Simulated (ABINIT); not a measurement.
# Beyond one shot: Na2H6Pt (Fm-3m), part 2 of 3

How far does self-consistency move the gap of Na2H6Pt (Fm-3m)?

ABINIT 10.8.3; LDA and many-body steps on it, plane waves. Known limits of the many-body steps: not at the basis limit; no spin polarisation; d states lean on the start; no spin-orbit coupling; coarse k mesh.

So far. Step 4 (G0W0): The gap on the mesh goes from 3.34 eV to 5.46 eV, a correction of +2.12 eV. Step 5 (Self-consistent COHSEX, cycle 1): Against G0W0 in ABINIT (2×2×2 mesh, 60 bands, screening to 87.1 eV, Godby-Needs plasmon pole), the gap moves by +0.708 eV.

## 6. Screening, 2×2×2 mesh, 60 bands, screening to 87.1 eV

This step: RPA screening on LDA, plane waves, norm-conserving pseudopotentials.

Contents of run.abi:

```
acell 3*1.0 Angstrom
rprim 
  0.000000000000 3.629315950000 3.629315950000
  3.629315950000 0.000000000000 3.629315950000
  3.629315950000 3.629315950000 0.000000000000
ntypat 3
znucl 11 1 78
natom 9
typat 1 1 2 2 2 2 2 2 3
xred 
  0.750000000000 0.750000000000 0.750000000000
  0.250000000000 0.250000000000 0.250000000000
  0.774464350000 0.774464350000 0.225535650000
  0.225535650000 0.774464350000 0.225535650000
  0.774464350000 0.225535650000 0.225535650000
  0.225535650000 0.225535650000 0.774464350000
  0.774464350000 0.225535650000 0.774464350000
  0.225535650000 0.774464350000 0.774464350000
  0.000000000000 0.000000000000 0.000000000000
pp_dirpath "pseudos"
pseudos "Na.upf, H.upf, Pt.upf"
ecut 38
ngkpt 2 2 2
nshiftk 1
shiftk 0 0 0
kptopt 1
chksymbreak 0
istwfk *1
occopt 1
irdwfk 1
optdriver 3
nband 60
ecuteps 3.2
inclvkb 2
awtr 1
symchi 1
gwcalctyp 27
nfreqre 1
nfreqim 0
mbpt_sciss 2.960 eV
nqptdm 1
qptdm 
  0 0 0
indata_prefix "in"
outdata_prefix "out"
tmpdata_prefix "tmp"
```

The run is started by

```
OMP_NUM_THREADS=1 mpirun -n 4 abinit run.abi > log
```

The program printed:

```text
.Version 10.8.3 of ABINIT. v10.8.2 released Aug 2026.

 Symmetries : space group Fm -3 m (#225); Bravais cF (face-center cubic)
[... echo of the input left out ...]
== DATASET  1 ==================================================================
-   mpi_nproc: 4, omp_nthreads: 1 (-1 if OMP is not activated)

--- !DatasetInfo
iteration_state: {dtset: 1, }
dimensions: {natom: 9, nkpt: 3, mband: 60, nsppol: 1, nspinor: 1, nspden: 1, mpw: 7239, }
cutoff_energies: {ecut:  38.0, pawecutdg:  -1.0, }
electrons: {nelect:   4.20000000E+01, charge:   0.00000000E+00, occopt:   1.00000000E+00, tsmear:   1.00000000E-02, }

 SCREENING: Calculation of the susceptibility and dielectric matrices

 Based on a program developped by R.W. Godby, V. Olevano, G. Onida, and L. Reining.
 Incorporated in ABINIT by V. Olevano, G.-M. Rignanese, and M. Torrent.
.Using double precision arithmetic ; gwpc =  8

[... cell and pseudopotentials left out ...]
--------------------------------------------------------------------------------

 ==== K-mesh for the wavefunctions ====
 Number of points in the irreducible wedge :     3
[... list of points left out ...]
 Together with 48 symmetry operations and time-reversal symmetry
 yields     8 points in the full Brillouin Zone.

 ==== Q-mesh for the screening function ====
 Number of points in the irreducible wedge :     3
[... list of points left out ...]
 Together with 48 symmetry operations and time-reversal symmetry
 yields     8 points in the full Brillouin Zone.

 setmesh: FFT mesh size selected  =    36x   36x   36
          total number of points  =        46656

 vcoul_init : cutoff-mode = AUXILIARY_FUNCTION
 q-points for optical limit:   1
     1)      0.000010    0.000020    0.000030

 Dielectric matrix will be calculated only for some
 selected q points provided by the user through the input variables
 nqptdm and qptdm

- screening: taking advantage of time-reversal symmetry
- Maximum band index for partially occupied states nbvw = 21
- Remaining bands to be divided among processors   nbcw = 39
- Number of bands treated by each node ~9

 rdqps: reading QP wavefunctions of the previous step
        looking for file in_QPS
 file not found, 1st iteration initialized with KS eigenelements

 screening : performing a first self-consistency
 update of the energies in W by a scissor operator
 applying a scissor operator of [eV] :   2.960

 Number of electrons calculated from density =   42.0000; Expected =   42.0000
 average of density, n =  0.065095
 r_s =    1.5421
 omega_plasma =   24.6110 [eV]

 calculating chi0 at frequencies [eV] :
  1    0.000000E+00    0.000000E+00

--------------------------------------------------------------------------------
  q-point number  1        q = ( 0.000000, 0.000000, 0.000000) [r.l.u.]
--------------------------------------------------------------------------------
[... chi0 elements left out ...]
 For q-point:  0.000010 0.000020 0.000030
  dielectric constant =   3.2126
  dielectric constant without local fields =   3.7714

  Average fulfillment of the sum rule on Im[epsilon] for q-point    1 :     36.74  [%]
[... wings left out ...]
== END DATASET(S) ==============================================================
================================================================================

 -outvars: echo values of variables after computation  --------
           etotal      0.0000000000E+00
            nband          60
             nkpt           3
          spgroup         225
 [... the other variables as echoed above ...]

 Calculation completed.
```

Elapsed: 6.6 s, on 4 MPI ranks of Arm Neoverse V1, shared host; peak memory 1.1 GiB.

This step gave:

| Quantity | Value |
| --- | --- |
| ε∞ with local fields, on this mesh, along the program's q direction | 3.213 |
| the same without local fields | 3.771 |
| plasma frequency | 24.61 eV |
| plane waves in the screening matrix | 169 |

This screening uses the functional's bands under a rigid shift, the mean opening of the cycle before.

## 7. Screening, 2×2×2 mesh, 60 bands, screening to 87.1 eV

This step: RPA screening on LDA from quasiparticle energies and orbitals, plane waves, norm-conserving pseudopotentials.

run.abi: that of step 6 with these lines changed.

```diff
@@ -39,6 +39,7 @@
 nfreqim 0
-mbpt_sciss 2.960 eV
-nqptdm 1
+irdqps 1
+nqptdm 2
 qptdm 
-  0 0 0
+  0.5000000000 0.0000000000 0.0000000000
+  0.5000000000 0.5000000000 0.0000000000
 indata_prefix "in"
```

Contents of mrgscr.stdin:

```
2
merged
q0_SCR
out_SCR
1
```

The run is started by

```
OMP_NUM_THREADS=1 mpirun -n 4 abinit run.abi > log; mrgscr < mrgscr.stdin
```

The program printed:

```text
.Version 10.8.3 of ABINIT. v10.8.2 released Aug 2026.

 Symmetries : space group Fm -3 m (#225); Bravais cF (face-center cubic)
[... echo of the input left out ...]
== DATASET  1 ==================================================================
-   mpi_nproc: 4, omp_nthreads: 1 (-1 if OMP is not activated)

--- !DatasetInfo
iteration_state: {dtset: 1, }
dimensions: {natom: 9, nkpt: 3, mband: 60, nsppol: 1, nspinor: 1, nspden: 1, mpw: 7239, }
cutoff_energies: {ecut:  38.0, pawecutdg:  -1.0, }
[...]
q-point number  2        q = ( 0.500000, 0.500000, 0.000000) [r.l.u.]
--------------------------------------------------------------------------------
[... chi0 elements left out ...]
  Average fulfillment of the sum rule on Im[epsilon] for q-point    3 :     43.41  [%]

== END DATASET(S) ==============================================================
================================================================================

 -outvars: echo values of variables after computation  --------
           etotal      0.0000000000E+00
            nband          60
             nkpt           3
          spgroup         225
 [... the other variables as echoed above ...]

 Calculation completed.
```

It took 4.1 s on 4 MPI ranks; peak memory 0.55 GiB.

This step gave:

| Item | Value |
| --- | --- |
| plasma frequency | 24.61 eV |
| plane waves in the screening matrix | 169 |

This screening reads the quasiparticle levels of the cycle before.

## 8. Self-consistent COHSEX, cycle 2

The corrected levels of the last cycle go back in.

This step: self-consistent COHSEX on LDA, plane waves, norm-conserving pseudopotentials.

run.abi: that of step 7 with these lines changed.

```diff
@@ -30,16 +30,20 @@
 irdwfk 1
-optdriver 3
+optdriver 4
 nband 60
-ecuteps 3.2
-inclvkb 2
-awtr 1
-symchi 1
 gwcalctyp 27
-nfreqre 1
-nfreqim 0
-irdqps 1
-nqptdm 2
-qptdm 
+ecutsigx 38
+symsigma 0
+nkptgw 3
+kptgw 
+  0.0000000000 0.0000000000 0.0000000000
   0.5000000000 0.0000000000 0.0000000000
   0.5000000000 0.5000000000 0.0000000000
+bdgw 
+  13 27
+  13 27
+  13 27
+ecuteps 3.2
+irdscr 1
+irdqps 1
+rhoqpmix 0.3
 indata_prefix "in"
```

The run is started by

```
OMP_NUM_THREADS=1 mpirun -n 4 abinit run.abi > log
```

The program printed:

```text
.Version 10.8.3 of ABINIT. v10.8.2 released Aug 2026.

 Symmetries : space group Fm -3 m (#225); Bravais cF (face-center cubic)
[... echo of the input left out ...]
== DATASET  1 ==================================================================
-   mpi_nproc: 4, omp_nthreads: 1 (-1 if OMP is not activated)

--- !DatasetInfo
iteration_state: {dtset: 1, }
dimensions: {natom: 9, nkpt: 3, mband: 60, nsppol: 1, nspinor: 1, nspden: 1, mpw: 7239, }
cutoff_energies: {ecut:  38.0, pawecutdg:  -1.0, }
[...]
Convergence of QP corrections
 >>>>> For spin  1 <<<<<
.  kptgw no:  1; Maximum DeltaE = (  -0.282  -0.000) for band index: 13
.  kptgw no:  2; Maximum DeltaE = (  -0.292  -0.000) for band index: 14
.  kptgw no:  3; Maximum DeltaE = (  -0.293   0.000) for band index: 14

== END DATASET(S) ==============================================================
================================================================================

 -outvars: echo values of variables after computation  --------
           etotal      0.0000000000E+00
            nband          60
             nkpt           3
          spgroup         225
 [... the other variables as echoed above ...]

 Calculation completed.
```

The job ended after 10 s (4 MPI ranks; peak memory 1.3 GiB).

Numbers from this step:

```yaml
quasiparticle_gap_on_the_points_computed: 6.664 eV
gap_of_the_density_functional_on_the_mesh: 3.341 eV
k_of_the_valence_top: 0.5, 0, 0
k_of_the_conduction_bottom: 0.5, 0.5, 0
least_direct_quasiparticle_gap_on_the_computed_points: 7.483 eV
```

Against the cycle before, the gap moves by +0.491 eV.

## 9. Screening, 2×2×2 mesh, 60 bands, screening to 87.1 eV

This step: RPA screening on LDA, plane waves, norm-conserving pseudopotentials.

run.abi: that of step 8 with these lines changed.

```diff
@@ -30,20 +30,15 @@
 irdwfk 1
-optdriver 4
+optdriver 3
 nband 60
+ecuteps 3.2
+inclvkb 2
+awtr 1
+symchi 1
 gwcalctyp 27
-ecutsigx 38
-symsigma 0
-nkptgw 3
-kptgw 
-  0.0000000000 0.0000000000 0.0000000000
-  0.5000000000 0.0000000000 0.0000000000
-  0.5000000000 0.5000000000 0.0000000000
-bdgw 
-  13 27
-  13 27
-  13 27
-ecuteps 3.2
-irdscr 1
-irdqps 1
-rhoqpmix 0.3
+nfreqre 1
+nfreqim 0
+mbpt_sciss 3.467 eV
+nqptdm 1
+qptdm 
+  0 0 0
 indata_prefix "in"
```

The program printed:

```text
.Version 10.8.3 of ABINIT. v10.8.2 released Aug 2026.

 Symmetries : space group Fm -3 m (#225); Bravais cF (face-center cubic)
[... echo of the input left out ...]
== DATASET  1 ==================================================================
-   mpi_nproc: 4, omp_nthreads: 1 (-1 if OMP is not activated)

--- !DatasetInfo
iteration_state: {dtset: 1, }
dimensions: {natom: 9, nkpt: 3, mband: 60, nsppol: 1, nspinor: 1, nspden: 1, mpw: 7239, }
cutoff_energies: {ecut:  38.0, pawecutdg:  -1.0, }
[...]
[... chi0 elements left out ...]
 For q-point:  0.000010 0.000020 0.000030
  dielectric constant =   3.1139
  dielectric constant without local fields =   3.6328

  Average fulfillment of the sum rule on Im[epsilon] for q-point    1 :     37.52  [%]
[... wings left out ...]
== END DATASET(S) ==============================================================
================================================================================

 -outvars: echo values of variables after computation  --------
           etotal      0.0000000000E+00
            nband          60
             nkpt           3
          spgroup         225
 [... the other variables as echoed above ...]

 Calculation completed.
```

Elapsed: 6.5 s, on 4 MPI ranks; peak memory 1.1 GiB; 26 s of CPU time.

Numbers from this step:

| Quantity | Value |
| --- | --- |
| ε∞ with local fields, on this mesh, along the program's q direction | 3.114 |
| the same without local fields | 3.633 |
| plasma frequency | 24.61 eV |
| plane waves in the screening matrix | 169 |

This screening uses the functional's bands under a rigid shift, the mean opening of the cycle before.

## 10. Screening, 2×2×2 mesh, 60 bands, screening to 87.1 eV

This step: RPA screening on LDA from quasiparticle energies and orbitals, plane waves, norm-conserving pseudopotentials.

run.abi: that of step 9 with these lines changed.

```diff
@@ -39,6 +39,7 @@
 nfreqim 0
-mbpt_sciss 3.467 eV
-nqptdm 1
+irdqps 1
+nqptdm 2
 qptdm 
-  0 0 0
+  0.5000000000 0.0000000000 0.0000000000
+  0.5000000000 0.5000000000 0.0000000000
 indata_prefix "in"
```

mrgscr.stdin is that of step 7.

The run is started by

```
OMP_NUM_THREADS=1 mpirun -n 4 abinit run.abi > log; mrgscr < mrgscr.stdin
```

The program printed:

```text
.Version 10.8.3 of ABINIT. v10.8.2 released Aug 2026.

 Symmetries : space group Fm -3 m (#225); Bravais cF (face-center cubic)
[... echo of the input left out ...]
== DATASET  1 ==================================================================
-   mpi_nproc: 4, omp_nthreads: 1 (-1 if OMP is not activated)

--- !DatasetInfo
iteration_state: {dtset: 1, }
dimensions: {natom: 9, nkpt: 3, mband: 60, nsppol: 1, nspinor: 1, nspden: 1, mpw: 7239, }
cutoff_energies: {ecut:  38.0, pawecutdg:  -1.0, }
[...]
q-point number  2        q = ( 0.500000, 0.500000, 0.000000) [r.l.u.]
--------------------------------------------------------------------------------
[... chi0 elements left out ...]
  Average fulfillment of the sum rule on Im[epsilon] for q-point    3 :     43.96  [%]

== END DATASET(S) ==============================================================
================================================================================

 -outvars: echo values of variables after computation  --------
           etotal      0.0000000000E+00
            nband          60
             nkpt           3
          spgroup         225
 [... the other variables as echoed above ...]

 Calculation completed.
```

It took 4.1 s on 4 MPI ranks; peak memory 0.55 GiB.

Numbers from this step:

| Quantity | Value |
| --- | --- |
| plasma frequency | 24.61 eV |
| plane waves in the screening matrix | 169 |

This screening reads the quasiparticle levels of the cycle before.

## 11. Self-consistent COHSEX, cycle 3

This step: self-consistent COHSEX on LDA, plane waves, norm-conserving pseudopotentials.

run.abi: that of step 10 with these lines changed.

```diff
@@ -30,16 +30,20 @@
 irdwfk 1
-optdriver 3
+optdriver 4
 nband 60
-ecuteps 3.2
-inclvkb 2
-awtr 1
-symchi 1
 gwcalctyp 27
-nfreqre 1
-nfreqim 0
-irdqps 1
-nqptdm 2
-qptdm 
+ecutsigx 38
+symsigma 0
+nkptgw 3
+kptgw 
+  0.0000000000 0.0000000000 0.0000000000
   0.5000000000 0.0000000000 0.0000000000
   0.5000000000 0.5000000000 0.0000000000
+bdgw 
+  13 27
+  13 27
+  13 27
+ecuteps 3.2
+irdscr 1
+irdqps 1
+rhoqpmix 0.3
 indata_prefix "in"
```

The run is started by

```
OMP_NUM_THREADS=1 mpirun -n 4 abinit run.abi > log
```

The program printed:

```text
.Version 10.8.3 of ABINIT. v10.8.2 released Aug 2026.

 Symmetries : space group Fm -3 m (#225); Bravais cF (face-center cubic)
[... echo of the input left out ...]
== DATASET  1 ==================================================================
-   mpi_nproc: 4, omp_nthreads: 1 (-1 if OMP is not activated)

--- !DatasetInfo
iteration_state: {dtset: 1, }
dimensions: {natom: 9, nkpt: 3, mband: 60, nsppol: 1, nspinor: 1, nspden: 1, mpw: 7239, }
cutoff_energies: {ecut:  38.0, pawecutdg:  -1.0, }
[...]
Convergence of QP corrections
 >>>>> For spin  1 <<<<<
.  kptgw no:  1; Maximum DeltaE = (  -6.843   0.982) for band index:  5
.  kptgw no:  2; Maximum DeltaE = (   0.063   0.000) for band index:  7
.  kptgw no:  3; Maximum DeltaE = (  -0.013  -0.000) for band index:  6

== END DATASET(S) ==============================================================
================================================================================

 -outvars: echo values of variables after computation  --------
           etotal      0.0000000000E+00
            nband          60
             nkpt           3
          spgroup         225
 [... the other variables as echoed above ...]

 Calculation completed.
```

The job ended after 11 s (4 MPI ranks; peak memory 1.3 GiB; 42 s of CPU time).

Numbers from this step:

* quasiparticle gap on the points computed: 6.713 eV
* gap of the density functional on the mesh: 3.341 eV
* k of the valence top: 0.5, 0, 0
* k of the conduction bottom: 0.5, 0.5, 0
* least direct quasiparticle gap on the computed points: 7.527 eV

Against the cycle before, the gap moves by +0.049 eV.

## 12. Screening, 2×2×2 mesh, 60 bands, screening to 87.1 eV

This step: RPA screening on LDA, plane waves, norm-conserving pseudopotentials.

run.abi: that of step 11 with these lines changed.

```diff
@@ -30,20 +30,15 @@
 irdwfk 1
-optdriver 4
+optdriver 3
 nband 60
+ecuteps 3.2
+inclvkb 2
+awtr 1
+symchi 1
 gwcalctyp 27
-ecutsigx 38
-symsigma 0
-nkptgw 3
-kptgw 
-  0.0000000000 0.0000000000 0.0000000000
-  0.5000000000 0.0000000000 0.0000000000
-  0.5000000000 0.5000000000 0.0000000000
-bdgw 
-  13 27
-  13 27
-  13 27
-ecuteps 3.2
-irdscr 1
-irdqps 1
-rhoqpmix 0.3
+nfreqre 1
+nfreqim 0
+mbpt_sciss 3.523 eV
+nqptdm 1
+qptdm 
+  0 0 0
 indata_prefix "in"
```

The program printed:

```text
.Version 10.8.3 of ABINIT. v10.8.2 released Aug 2026.

 Symmetries : space group Fm -3 m (#225); Bravais cF (face-center cubic)
[... echo of the input left out ...]
== DATASET  1 ==================================================================
-   mpi_nproc: 4, omp_nthreads: 1 (-1 if OMP is not activated)

--- !DatasetInfo
iteration_state: {dtset: 1, }
dimensions: {natom: 9, nkpt: 3, mband: 60, nsppol: 1, nspinor: 1, nspden: 1, mpw: 7239, }
cutoff_energies: {ecut:  38.0, pawecutdg:  -1.0, }
[...]
[... chi0 elements left out ...]
 For q-point:  0.000010 0.000020 0.000030
  dielectric constant =   3.1036
  dielectric constant without local fields =   3.6183

  Average fulfillment of the sum rule on Im[epsilon] for q-point    1 :     37.61  [%]
[... wings left out ...]
== END DATASET(S) ==============================================================
================================================================================

 -outvars: echo values of variables after computation  --------
           etotal      0.0000000000E+00
            nband          60
             nkpt           3
          spgroup         225
 [... the other variables as echoed above ...]

 Calculation completed.
```

Elapsed: 6.5 s, on 4 MPI ranks; peak memory 1.1 GiB; 26 s of CPU time.

This step gave:

- ε∞ with local fields, on this mesh, along the program's q direction: 3.104
- the same without local fields: 3.618
- plasma frequency: 24.61 eV
- plane waves in the screening matrix: 169

This screening uses the functional's bands under a rigid shift, the mean opening of the cycle before.

## 13. Screening, 2×2×2 mesh, 60 bands, screening to 87.1 eV

This step: RPA screening on LDA from quasiparticle energies and orbitals, plane waves, norm-conserving pseudopotentials.

run.abi: that of step 12 with these lines changed.

```diff
@@ -39,6 +39,7 @@
 nfreqim 0
-mbpt_sciss 3.523 eV
-nqptdm 1
+irdqps 1
+nqptdm 2
 qptdm 
-  0 0 0
+  0.5000000000 0.0000000000 0.0000000000
+  0.5000000000 0.5000000000 0.0000000000
 indata_prefix "in"
```

mrgscr.stdin is that of step 10.

The run is started by

```
OMP_NUM_THREADS=1 mpirun -n 4 abinit run.abi > log; mrgscr < mrgscr.stdin
```

The program printed:

```text
.Version 10.8.3 of ABINIT. v10.8.2 released Aug 2026.

 Symmetries : space group Fm -3 m (#225); Bravais cF (face-center cubic)
[... echo of the input left out ...]
== DATASET  1 ==================================================================
-   mpi_nproc: 4, omp_nthreads: 1 (-1 if OMP is not activated)

--- !DatasetInfo
iteration_state: {dtset: 1, }
dimensions: {natom: 9, nkpt: 3, mband: 60, nsppol: 1, nspinor: 1, nspden: 1, mpw: 7239, }
cutoff_energies: {ecut:  38.0, pawecutdg:  -1.0, }
[...]
q-point number  2        q = ( 0.500000, 0.500000, 0.000000) [r.l.u.]
--------------------------------------------------------------------------------
[... chi0 elements left out ...]
  Average fulfillment of the sum rule on Im[epsilon] for q-point    3 :     44.02  [%]

== END DATASET(S) ==============================================================
================================================================================

 -outvars: echo values of variables after computation  --------
           etotal      0.0000000000E+00
            nband          60
             nkpt           3
          spgroup         225
 [... the other variables as echoed above ...]

 Calculation completed.
```

The job ended after 4.1 s (4 MPI ranks; peak memory 0.55 GiB; 16 s of CPU time).

This step gave:

* plasma frequency: 24.61 eV
* plane waves in the screening matrix: 169

This screening reads the quasiparticle levels of the cycle before.

(Continued in part 3 of 3.)

[Paths, hosts, dates, memory and timing lines, banners, echoed tables and standing remarks are left out of the program output.]

[Logs are printed without paths, hosts, clocks, repeated set-up lines and the standing remarks that a program may print on its own settings, such as how far it seeks lower states.]

[Runs of the session that timed out or met a known fault of the program may be left out.]

[Hosts, paths, dates, database ids (printed as entryN), source tags and the programs' standing remarks are cut or masked in the printed files.]

[G0W0 gaps are taken among the corrected bands and points alone; a level outside them can change the order at an edge.]

[Where the unnamed code stands beside ABINIT at settings called matched, ABINIT's density can come from a denser mesh and the files from another edition; pairs whose starting gaps differed by over 0.03 eV were left out, so agreement reads better than it is.]
